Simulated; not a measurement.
# Calculated records

BP (P6_3mc): from the cell to its phonons. Symmetry: P6_3mc, No. 186, hexagonal system. The conventional cell has a = 3.158 Å, b = 3.158 Å, c = 5.241 Å, α = 90.00°, β = 90.00°, γ = 120.00°. B has 4 P at 1.94 to 1.96 Å nearest. Nearest to P lie 4 B at 1.94 to 1.96 Å. Farther neighbours are not listed. The calculation used DFT LDA, scalar-relativistic, plane waves, PAW; PAW set soft_1, with cutoff 420 eV, 12×12×8 k-mesh, 3×3×2 q-mesh, fixed occupations, PAW set soft 1 in one of its runs. The space group (within 0.01 Å) is P6_3mc and the volume per atom is 11.3 Å³. The gap on the k-mesh is 0.785 eV. The highest optical mode at the zone centre (no LO-TO term) is 818 cm⁻¹. The top of the zone-centre spectrum with the field is 826 cm⁻¹, the lowest optical zone-centre mode is 213 cm⁻¹ and the mean high-frequency dielectric constant is 9.15. The mean static dielectric constant is 9.33 and the largest Born charge (third of the trace) is -0.663 e. The lowest mode on the q mesh (acoustic modes at Γ apart) is 169 cm⁻¹ and the highest frequency on the path or at a solved wavevector is 826 cm⁻¹. The zero-point energy per atom is 103 meV and the heat capacity at 300 K is 14.5 J/(mol atoms K). The vibrational entropy at 300 K is 9.92 J/(mol atoms K). The Debye temperature (second moment) is 1107 K and the imaginary modes on the 3×3×2 q mesh are none. It took 2 runs, 3.5 min in all on 4 threads of Intel Xeon Platinum 8488C (Sapphire Rapids), shared host (the runs of this entry). The structure is a minimum as far as tested: no mode is imaginary at the 6 irreducible wavevectors of the 3×3×2 mesh, and the softest away from the acoustic zeros lies at 169 cm⁻¹. Without the field, the optical modes at Γ span 213 to 818 cm⁻¹. The program's warnings: phonon interpolation lacks quadrupole term. The program warns that the interpolation holds no quadrupole term, so branches close to Γ can be off in this crystal. The PAW files were made for PBE and serve the other functionals too. With the macroscopic field of the longitudinal modes the top of the zone-centre spectrum lies at 826 cm⁻¹, against 818 cm⁻¹ without it. Averaged over orientations, the strongest Raman line at 532 nm and 300 K is at 807 cm⁻¹, among the modes without the field; their longitudinal partners can be Raman active too. The tensors are the static, non-resonant ones, while 532 nm light (2.33 eV) lies above the computed gap. These are harmonic frequencies at zero temperature: anharmonic shifts, linewidths and thermal expansion are left out.

[Hosts, paths, dates, database ids (printed as entryN), source tags and the programs' standing remarks are cut or masked in the printed files.]
